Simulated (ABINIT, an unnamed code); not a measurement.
# Do two plane-wave codes agree on BeSe (F-43m)?, part 2 of 2

Wanted: a cross-check of GW on BeSe (F-43m) between programs and kinds of potentials.

ABINIT 10.8.3.22 (patched build) and the unnamed code; PBE and many-body steps on it, plane waves. Known limits of the many-body steps: not at the basis limit; exchange with frozen shells missing; no spin-orbit coupling; coarse k mesh.

So far. Step 3 (Screening, 4×4×4 mesh, 40 bands, screening to 114.3 eV): Local fields lower ε∞ by 12 %. On a Γ-centred mesh this coarse the value itself is usually too large, while a short band sum pulls it down. Step 4 (ABINIT, norm-conserving, Godby-Needs plasmon pole): The gap on the mesh goes from 2.54 eV to 4.21 eV, a correction of +1.68 eV.

The database entry behind the starting cell differs from later determinations by our own check (about 1.3 % short), so it need not match the best structure at ambient conditions.

### 6. ABINIT, norm-conserving, contour deformation

This step: G0W0 on PBE, plane waves, norm-conserving pseudopotentials.

run.abi reads:

```
acell 3*1.0 Angstrom
rprim 
  0.000000000000 2.535000000000 2.535000000000
  2.535000000000 -0.000000000000 2.535000000000
  2.535000000000 2.535000000000 -0.000000000000
ntypat 2
znucl 4 34
natom 2
typat 1 2
xred 
  0.000000000000 0.000000000000 0.000000000000
  0.250000000000 0.250000000000 0.250000000000
pp_dirpath "pseudos"
pseudos "Be.upf, Se.upf"
ecut 39
ngkpt 4 4 4
nshiftk 1
shiftk 0 0 0
kptopt 1
chksymbreak 0
istwfk *1
occopt 1
irdwfk 1
optdriver 4
nband 40
gwcalctyp 2
ecutsigx 39
symsigma 1
nkptgw 2
kptgw 
  0.0000000000 0.0000000000 0.0000000000
  0.5000000000 0.5000000000 0.0000000000
bdgw 
  8 14
  9 12
ecuteps 4.2
irdscr 1
indata_prefix "in"
outdata_prefix "out"
tmpdata_prefix "tmp"
```

Run with:

```sh
abinit run.abi > log
```

Numbers of over 12 decimals in the logs are rounded to 6 here.

Output:

```text
.Version 10.8.3.22 of ABINIT. v10.8.2 released Aug 2026.

 Symmetries : space group F-4 3 m (#216); Bravais cF (face-center cubic)
[... echo of the input left out ...]
== DATASET  1 ==================================================================
-   mpi_nproc: 1, omp_nthreads: -1 (-1 if OMP is not activated)

--- !DatasetInfo
iteration_state: {dtset: 1, }
dimensions: {natom: 2, nkpt: 8, mband: 40, nsppol: 1, nspinor: 1, nspden: 1, mpw: 2637, }
cutoff_energies: {ecut:  39.0, pawecutdg:  -1.0, }
electrons: {nelect:   2.00000000E+01, charge:   0.00000000E+00, occopt:   1.00000000E+00, tsmear:   1.00000000E-02, }

 SIGMA: Calculation of the GW corrections

 Based on a program developped by R.W. Godby, V. Olevano, G. Onida, and L. Reining.
 Incorporated in ABINIT by V. Olevano, G.-M. Rignanese, and M. Torrent.
.Using double precision arithmetic ; gwpc =  8

[... cell and pseudopotentials left out ...]
--------------------------------------------------------------------------------

 ==== K-mesh for the wavefunctions ====
 Number of points in the irreducible wedge :     8
[... list of points left out ...]
 Together with 24 symmetry operations and time-reversal symmetry
 yields    64 points in the full Brillouin Zone.

 ==== Q-mesh for screening function ====
 Number of points in the irreducible wedge :     8
[... list of points left out ...]
 Together with 24 symmetry operations and time-reversal symmetry
 yields    64 points in the full Brillouin Zone.

 vcoul_init : cutoff-mode = AUXILIARY_FUNCTION
 q-points for optical limit:   1
     1)      0.000010    0.000020    0.000030
 setmesh: FFT mesh size selected  =    40x   40x   40
          total number of points  =        64000

 Number of electrons calculated from density =   20.0000; Expected =   20.0000
[...]
number of omega for Sigma on real axis              0
 max omega for Sigma on real axis  [eV]           0.00
 zcut for avoiding poles [eV]                     0.10

 EPSILON^-1 parameters (SCR file):
 dimension of the eps^-1 matrix on file             89
 dimension of the eps^-1 matrix used                89
 number of plane-waves for wavefunctions          2637
 number of bands                                    40
 number of q-points in IBZ                           8
 number of frequencies                              24
 number of real frequencies                         16
 number of imag frequencies                          8

 matrix elements of self-energy operator (all in [eV])

 Perturbative Calculation

--- !SelfEnergy_ee
iteration_state: {dtset: 1, }
kpoint     : [   0.000,    0.000,    0.000, ]
spin       : 1
KS_gap     :    4.698
QP_gap     :    6.397
Delta_QP_KS:    1.699
data: !SigmaeeData |
     Band     E0 <VxcDFT>   SigX SigC(E0)      Z dSigC/dE  Sig(E)    E-E0       E
        8   4.095 -14.348 -18.023   2.211   0.802  -0.247 -15.522  -1.174   2.921
        8   0.000   0.000   0.000   0.000   0.000   0.000   0.000   0.000   0.000
        9   4.095 -14.348 -18.023   2.211   0.802  -0.247 -15.522  -1.174   2.921
[...]
--- !SelfEnergy_ee
iteration_state: {dtset: 1, }
kpoint     : [   0.500,    0.500,    0.000, ]
spin       : 1
KS_gap     :    5.347
QP_gap     :    7.017
Delta_QP_KS:    1.671
data: !SigmaeeData |
     Band     E0 <VxcDFT>   SigX SigC(E0)      Z dSigC/dE  Sig(E)    E-E0       E
[...]
12   8.295 -10.266  -5.601  -3.699   0.812  -0.232  -9.482   0.784   9.079
       12   0.000   0.000   0.000  -0.000   0.000   0.000  -0.000  -0.000  -0.000

== END DATASET(S) ==============================================================
================================================================================

 -outvars: echo values of variables after computation  --------
           etotal      0.0000000000E+00
            nband          40
             nkpt           8
          spgroup         216
 [... the other variables as echoed above ...]

 Calculation completed.
```

Numbers from this step:

```
G0W0 gap on the points computed              : 4.214 eV
starting gap on the mesh                     : 2.536 eV
k of the valence top                         : 0, 0, 0
k of the conduction bottom                   : 0.5, 0.5, 0
Z at the valence top                         : 0.802
Z at the conduction bottom                   : 0.819
least direct G0W0 gap on the computed points : 6.397 eV
```

Against G0W0 in ABINIT (4×4×4 mesh, 40 bands, screening to 114.3 eV, Godby-Needs plasmon pole), the gap moves by +0.002 eV.

### 7. The unnamed code, norm-conserving, Godby-Needs plasmon pole

This step: unnamed code; G0W0 on PBE, plane waves, norm-conserving pseudopotentials.

G0W0 replaces the xc potential by the self-energy, built once from these orbitals. Only a window of levels is corrected, while the sums run over the empty bands that the input names.

input.yaml reads:

```yaml
crystal:
  lattice:
    - [0.0, 2.535, 2.535]
    - [2.535, 0.0, 2.535]
    - [2.535, 2.535, 0.0]
  atoms:
    - { symbol: Be, position: [0.0, 0.0, 0.0] }
    - { symbol: Se, position: [0.25, 0.25, 0.25] }
kpoints:
  mp_grid: { grid: [4, 4, 4] }
hamiltonian:
  xc: pbe
  pseudopotentials: { kind: nc, accuracy: standard }
scf:
  occupations: { method: fixed }
gw:
  n_empty_bands: 30
  ecut_chi: 114.29
  qp_bands: [v2, c2]
  qp_kpoints: [[0.0, 0.0, 0.0], [0.5, 0.5, 0.0]]
  screening: { model: godby_needs }
  pair_densities: pseudo
  plasmon_pole_fit_frequency: 29.0931
basis:
  ecutwfc: 1061.24
```

Run with:

```sh
dft run input.yaml --threads 1 --pin off --max-ram 2764MiB --backend cpu --events-out ev --progress --plain --runs-dir out
```

Output:

```text
Warning: basis.ecutwfc = 1061.24 eV is below the records' recommended 1197.300995 eV, and the density's cutoff is lower with it unless basis.ecutrho_ratio is high enough to keep the records' density cutoff: compare with a run at a higher cutoff
Engine: dft, x86_64-unknown-linux-gnu
Pseudopotentials: kind: nc
Pseudopotential: Be, nc, valence charge 4, recommended cutoff 1197.300995 eV (normal), Be.nc.paw (PseudoDojo's, or run here from an input of PseudoDojo's; its table is named by hamiltonian.pseudopotentials.accuracy)
Pseudopotential: Se, nc, valence charge 16, recommended cutoff 1170.089609 eV (normal), Se.nc.paw (PseudoDojo's, or run here from an input of PseudoDojo's; its table is named by hamiltonian.pseudopotentials.accuracy)
Functional definition: PBE
  parameter kappa = 0.804
  parameter beta = 0.066725
  exchange = pbe_x(kappa = kappa, mu = beta*pi^2/3)
  correlation = pbe_c(beta = beta)
Crystal: 2 atoms, lattice volume = 32.581 Å³
Basis set: ecut = 1061.24 eV, 2637 PW (Γ)
Bands: 14, of which v1, the nominal top of the filled ones, is band 10 counted from 1 (9 counted from 0)
Symmetry: 24 space group operations
Space group: F-43m (ITA 216), of the structure as read, at distance tolerance 3.2e-5 Å
k-points: 8 of 64 (time reversal used)
Non-local potential: Be, projectors of the file, l = 0: 2, l = 1: 2
Non-local potential: Se, projectors of the file, l = 0: 2, l = 1: 2, l = 2: 2
Initial density: superposition of atomic densities (chi_scale 0.1, normalization cell, long waves kept (reshape's long-wave potential 0.00 eV rms))
Initial wavefunctions: pseudopotential atomic-orbital guess
Functional: x = pbe(κ = 0.804, μ = 0.219515), c = pbe(β = 0.066725)
SCF iter   1: F=—  HF=-3680.491389 eV  |F-HF|=—  |Δ(HF+E_count)|=         —  Δρ=4.77e-2  dr2=8.25e-1  ethr=3.10e-3  ⟨swp⟩=5.0  Hψ=596  notcnv=0  defer=11
preconditioner: auto → none  [insulator: Δε(μ)=2.452 eV  Ē_g=12.184 eV  n_scr=14 (ndim 8)  ℏωp=18.4 eV  f_vac=0.000  ε∞_Penn≈3.3]
SCF iter   2: F=—  HF=-3680.235833 eV  |F-HF|=—  |Δ(HF+E_count)|=   2.56e-1  Δρ=1.81e-2  dr2=8.98e-2  ethr=3.10e-3  ⟨swp⟩=2.9  Hψ=215  notcnv=0  defer=11
SCF iter   3: F=—  HF=-3680.223378 eV  |F-HF|=—  |Δ(HF+E_count)|=   1.25e-2  Δρ=5.10e-3  dr2=4.14e-3  ethr=4.49e-4  ⟨swp⟩=2.8  Hψ=170  notcnv=0  defer=12
SCF iter   4: F=—  HF=-3680.224182 eV  |F-HF|=—  |Δ(HF+E_count)|=   8.04e-4  Δρ=1.36e-3  dr2=2.19e-4  ethr=2.07e-5  ⟨swp⟩=2.9  Hψ=170  notcnv=0  defer=15
SCF iter   5: F=—  HF=-3680.224323 eV  |F-HF|=—  |Δ(HF+E_count)|=   1.41e-4  Δρ=9.00e-5  dr2=7.30e-7  ethr=1.09e-6  ⟨swp⟩=2.0  Hψ=161  notcnv=0  defer=12
SCF iter   6: F=-3680.224325 eV  HF=-3680.224325 eV  |F-HF|=6.68e-9  |Δ(HF+E_count)|=   1.38e-6  Δρ=1.70e-5  dr2=2.78e-8  ethr=5.00e-10  ⟨swp⟩=5.9  Hψ=577  notcnv=0
SCF 1 converged in 6 iterations: F = -3680.224325 eV  dr2 = 2.78e-8
NSCF: frozen V_eff on 8 k-points
G₀W₀ screening: q 1/8
[... further progress lines ...]
NSCF: frozen V_eff on 1 k-points
SCF converged after 6 iterations
Free energy (F): -3680.224325 eV
Harris-Foulkes:  -3680.224325 eV  (|F-HF|=6.68e-9)
Internal energy: -3680.224325 eV  (E = F + TS)
E sigma→0 (E₀):  -3680.224325 eV
Fermi energy:    8.157285 eV
--- Per-component energies (eV) ---
  E_band       = -547.575585
  E_kinetic    = 2369.998413
  E_local      = -2762.418140  (includes V_loc(G=0)·N_el)
  E_nonlocal   = -1684.219159
  E_hartree    = 1039.386368
  E_xc         = -726.242256
  E_vxc        = -549.707850  (∫ρ·V_xc dr)
  E_ewald      = -1916.729551
  E_smearing   = -0.000000  (= −TS)
  E_closure    = 0.000000  (closes the sum)
  Σ components = -3680.224325   (vs F -3680.224325, Δ=0.00e0)
--- Band table (eV; the first three rows and the last of 8) ---
  k-point 0: bands = [... 6 lower, -5.9307, 8.1573, 8.1573, 8.1573, 12.8520, 13.1660, 13.1660, 13.1660]
  k-point 1: bands = [... 6 lower, -5.3192, 4.6019, 7.4893, 7.4893, 12.7849, 14.1044, 14.1044, 16.8024]
  k-point 2: bands = [... 6 lower, -4.4744, 2.1639, 7.0145, 7.0145, 12.6546, 14.1379, 14.1379, 18.2929]
  k-point 7: bands = [... 6 lower, -3.9334, 3.5703, 4.1159, 4.6483, 14.3458, 15.4446, 15.5467, 16.4463]
--- G₀W₀: ω_p = 29.0931 eV, 64 q-points, 30 empty bands' worth ---
  eigenvalues of the whole cell's RPA ε∞ on this k-mesh (on a slab, of 1 + 4πα/V) = 6.9216, 6.9216, 6.9216; static W/v taken at q = 0 is 0.144475
  GN-PPA: 206644/529605 pairs with Re ω̃² < 0 across q-mesh
  bands read: the sum over 40 bands ends inside a degenerate multiplet in 3 slots, whose members it reads at an even weight; the widest, k=0: bands 40 to 41 (counted from 1) at 1/2 each
    ik  band        ε_KS         Σx   Σc(E_QP)       V_xc       Z   E_QP_lin       E_QP  E_QP is
     0     9      8.1573   -18.1379     2.5498   -14.3409  0.8102     6.9013     6.9100  root
     0    10      8.1573   -18.1379     2.5498   -14.3409  0.8102     6.9013     6.9100  root
     0    11     12.8520    -7.7684    -4.1589   -12.3978  0.8184    13.3240    13.3226  root
     0    12     13.1660    -5.7921    -4.2072   -10.9264  0.8135    14.0987    14.0932  root
     6     9      5.3415   -17.1716     3.0919   -12.8087  0.7958     4.0584     4.0705  root
     6    10      5.3415   -17.1716     3.0919   -12.8087  0.7958     4.0584     4.0705  root
     6    11     10.6805    -5.2713    -3.7359    -9.4435  0.8273    11.1178    11.1167  root
     6    12     12.3439    -5.6118    -3.9407   -10.2683  0.8212    13.0628    13.0597  root
```

Wall time 4.2 s (1 thread); peak memory 0.34 GiB.

This step gave:

```yaml
g0w0_gap_on_the_points_computed: 4.207 eV
starting_gap_on_the_mesh: 2.523 eV
z_at_the_valence_top: 0.8102
z_at_the_conduction_bottom: 0.8273
k_of_the_valence_top: 0, 0, 0
k_of_the_conduction_bottom: 0, -0.5, -0.5
gap_by_the_linearised_equation: 4.216 eV
```

Against G0W0 in ABINIT (4×4×4 mesh, 40 bands, screening to 114.3 eV, Godby-Needs plasmon pole), the gap moves by −0.005 eV.

### 8. The unnamed code, PAW, contour deformation

This step: G0W0 on PBE, plane waves, PAW.

input.yaml, the sections that differ from step 7:

```yaml
hamiltonian:
  xc: pbe
gw:
  n_empty_bands: 30
  ecut_chi: 114.29
  qp_bands: [v2, c2]
  qp_kpoints: [[0.0, 0.0, 0.0], [0.5, 0.5, 0.0]]
  screening: { model: contour_deformation }
# crystal, kpoints, scf: as in step 7
# basis: removed
```

Output:

```text
[...]
Crystal: 2 atoms, lattice volume = 32.581 Å³
Basis set: ecut = 420 eV, 609 PW (Γ)
Bands: 13, of which v1, the nominal top of the filled ones, is band 9 counted from 1 (8 counted from 0)
Symmetry: 24 space group operations
[...]
k-points: 8 of 64 (time reversal used)
[...]
SCF iter   1: F=—  HF=-5563.335159 eV  |F-HF|=—  |Δ(HF+E_count)|=         —  Δρ=1.16e-3  dr2=5.85e-4  ethr=1.77e-3  ⟨swp⟩=5.1  Hψ=553  notcnv=0  defer=10
[...]
SCF iter   6: F=-5563.335027 eV  HF=-5563.335027 eV  |F-HF|=1.11e-9  |Δ(HF+E_count)|=   4.39e-9  Δρ=1.88e-6  dr2=1.37e-9  ethr=1.99e-10  ⟨swp⟩=3.4  Hψ=487  notcnv=0
SCF 1 converged in 6 iterations: F = -5563.335027 eV  dr2 = 1.37e-9
[...]
NSCF: frozen V_eff on 8 k-points
G₀W₀ screening: q 1/8
[... further progress lines ...]
[...]
SCF converged after 6 iterations
Free energy (F): -5563.335027 eV
[...]
Internal energy: -5563.335027 eV  (E = F + TS)
E sigma→0 (E₀):  -5563.335027 eV
Fermi energy:    7.581520 eV
[...]
--- Band table (eV; the first three rows and the last of 8) ---
  k-point 0: bands = [... 5 lower, -6.5083, 7.5815, 7.5815, 7.5815, 12.2731, 12.5799, 12.5799, 12.5799]
  k-point 1: bands = [... 5 lower, -5.8962, 4.0241, 6.9126, 6.9126, 12.1999, 13.5185, 13.5185, 16.2194]
  k-point 2: bands = [... 5 lower, -5.0502, 1.5848, 6.4372, 6.4372, 12.0673, 13.5549, 13.5549, 17.7019]
  k-point 7: bands = [... 5 lower, -4.5082, 2.9887, 3.5383, 4.0716, 13.7704, 14.8559, 14.9598, 15.8520]
--- G₀W₀: contour deformation, 6 samples at zero and on the imaginary axis and 1 off it, 64 q-points, 30 empty bands' worth ---
[...]
0     8      7.5815   -18.2550     2.1088   -15.7064  0.8006     7.1403     7.1418  root
     0     9      7.5815   -18.2550     2.1088   -15.7064  0.8006     7.1403     7.1418  root
     0    10     12.2731    -8.3472    -4.2592   -13.4822  0.8064    13.1564    13.1488  root
     0    11     12.5799    -6.2472    -4.1559   -11.2401  0.8006    13.4237    13.4169  root
     6     8      4.7639   -17.2398     2.8187   -13.7250  0.7791     4.0621     4.0678  root
     6     9      4.7639   -17.2398     2.8187   -13.7250  0.7791     4.0621     4.0678  root
     6    10     10.1039    -5.6684    -3.6850    -9.8011  0.8181    10.5532    10.5517  root
     6    11     11.7553    -6.4262    -3.8515   -10.8300  0.8104    12.3100    12.3075  root
```

It took 2 s on 1 thread; peak memory 0.34 GiB.

Numbers from this step:

| Property | Result |
| --- | --- |
| G0W0 gap on the points computed | 3.410 eV |
| starting gap on the mesh | 2.522 eV |
| Z at the valence top | 0.8006 |
| Z at the conduction bottom | 0.8181 |
| k of the valence top | 0, 0, 0 |
| k of the conduction bottom | 0, -0.5, -0.5 |
| gap by the linearised equation | 3.413 eV |

Against G0W0 in ABINIT (4×4×4 mesh, 40 bands, screening to 114.3 eV, contour deformation), the gap moves by −0.804 eV.

### 9. The unnamed code, norm-conserving, contour deformation

This step: G0W0 on PBE, plane waves, norm-conserving pseudopotentials.

Changes to input.yaml since step 8:

```diff
@@ -12,2 +12,3 @@
   xc: pbe
+  pseudopotentials: { kind: nc, accuracy: standard }
 scf:
@@ -20 +21,4 @@
   screening: { model: contour_deformation }
+  pair_densities: pseudo
+basis:
+  ecutwfc: 1061.24
```

Output:

```text
[...]
Crystal: 2 atoms, lattice volume = 32.581 Å³
Basis set: ecut = 1061.24 eV, 2637 PW (Γ)
Bands: 14, of which v1, the nominal top of the filled ones, is band 10 counted from 1 (9 counted from 0)
Symmetry: 24 space group operations
[...]
k-points: 8 of 64 (time reversal used)
[...]
0    11     12.8520    -7.7684    -4.1478   -12.3978  0.8077    13.3359    13.3337  root
     0    12     13.1660    -5.7921    -4.1984   -10.9264  0.8023    14.1106    14.1020  root
     6     9      5.3415   -17.1716     3.1526   -12.8087  0.7804     4.1134     4.1313  root
     6    10      5.3415   -17.1716     3.1526   -12.8087  0.7804     4.1134     4.1313  root
     6    11     10.6805    -5.2713    -3.7107    -9.4435  0.8193    11.1436    11.1420  root
     6    12     12.3439    -5.6118    -3.9233   -10.2683  0.8123    13.0817    13.0771  root
[key lines of the parts left out:]
SCF converged after 6 iterations
Free energy (F): -3680.224325 eV
Fermi energy:    8.157285 eV
```

Run time: 5 s. Hardware: 1 thread; peak memory 0.33 GiB.

Numbers from this step:

- G0W0 gap on the points computed: 4.208 eV
- starting gap on the mesh: 2.523 eV
- k of the valence top: 0, 0, 0
- k of the conduction bottom: 0, -0.5, -0.5
- gap by the linearised equation: 4.222 eV

Against G0W0 in ABINIT (4×4×4 mesh, 40 bands, screening to 114.3 eV, contour deformation), the gap moves by −0.006 eV.

### 10. Side by side

Times are wall times on the hardware named with each run, good to a factor of about two. A run's time includes the screening step that it read.

```
                                              run   mesh  bands  screening cutoff (eV)  DFT gap (eV)  gap on the mesh (eV)  direct (eV)  ε∞ used   time
ABINIT, norm-conserving, Godby-Needs plasmon pole  4×4×4     40                  114.3         2.536                 4.212        6.422     6.90      -
     ABINIT, norm-conserving, contour deformation  4×4×4     40                  114.3         2.536                 4.214        6.397     6.98      -
unnamed code, norm-conserving, Godby-Needs plasmon pole  4×4×4     40                 114.29         2.523                 4.207            -     6.92  4.2 s
                unnamed, PAW, contour deformation  4×4×4     39                 114.29         2.522                 3.410            -     6.96    2 s
    unnamed, norm-conserving, contour deformation  4×4×4     40                 114.29         2.523                 4.208            -     6.92    5 s
```

### 11. Outcome

| Quantity | Value |
| --- | --- |
| ABINIT, norm-conserving, Godby-Needs plasmon pole | 4.212 eV |
| ABINIT, norm-conserving, contour deformation | 4.214 eV |
| unnamed code, norm-conserving, Godby-Needs plasmon pole | 4.207 eV |
| unnamed code, PAW, contour deformation | 3.410 eV |
| unnamed code, norm-conserving, contour deformation | 4.208 eV |
| known limits | not at the basis limit; exchange with frozen shells missing; no spin-orbit coupling; coarse k mesh |

What this shows: unnamed code, norm-conserving, Godby-Needs plasmon pole lies −0.005 eV from ABINIT, norm-conserving, Godby-Needs plasmon pole; the starts differ by −0.013 eV and the shifts by +0.008 eV. The unnamed code solves the quasiparticle equation for its root while ABINIT linearises it; linearised, the unnamed code gives 4.217 eV, +0.005 eV from ABINIT. The unnamed code, PAW, contour deformation lies −0.804 eV from ABINIT, norm-conserving, contour deformation; the starts differ by −0.014 eV and the shifts by −0.790 eV. The unnamed code, norm-conserving, contour deformation lies −0.006 eV from ABINIT, norm-conserving, contour deformation; the starts differ by −0.013 eV and the shifts by +0.007 eV. The unnamed code solves the quasiparticle equation for its root while ABINIT linearises it; linearised, the unnamed code gives 4.222 eV, +0.008 eV from ABINIT. Rows with PAW differ in potentials and in the treatment of core-valence exchange; only pairs with norm-conserving files and the same frequency model test the programs themselves. The unnamed code builds its density on the GW mesh itself and its time holds the whole chain; ABINIT read a density from a denser mesh. Bands and cutoff are finite, so the gap is not at the basis limit. The miss can reach some tenths of an eV and take either sign; the mesh is an error of its own. In the G0W0 runs levels were corrected at 2 k points alone, so a gap called «on the mesh» is the least over those, and an edge elsewhere would be missed. The 4×4×4 mesh is coarse for this cell (its supercell is 14 Å along the shortest edge). The RPA ε∞ on it, from the PBE start, is 6.92; such meshes misread the long-range screening, most where the gap is narrow. The norm-conserving file of at least one element keeps a d shell over frozen s and p shells of the same row. Exchange with those shells is missing from the self-energy, an error of 0.3 to 0.9 eV in cases checked, whose sign depends on which edge lies on those atoms. The many-body steps are scalar-relativistic: spin-orbit coupling is not in them.

[Paths, hosts, dates, memory and timing lines, banners, echoed tables and standing remarks are left out of the program output.]

[Logs are printed without paths, hosts, clocks, repeated set-up lines and the standing remarks that a program may print on its own settings, such as how far it seeks lower states.]

[Runs of the session that timed out or met a known fault of the program may be left out.]

[Hosts, paths, dates, database ids (printed as entryN), source tags and the programs' standing remarks are cut or masked in the printed files.]

[G0W0 gaps are taken among the corrected bands and points alone; a level outside them can change the order at an edge.]

[Where the unnamed code stands beside ABINIT at settings called matched, ABINIT's density can come from a denser mesh and the files from another edition; pairs whose starting gaps differed by over 0.03 eV were left out, so agreement reads better than it is.]
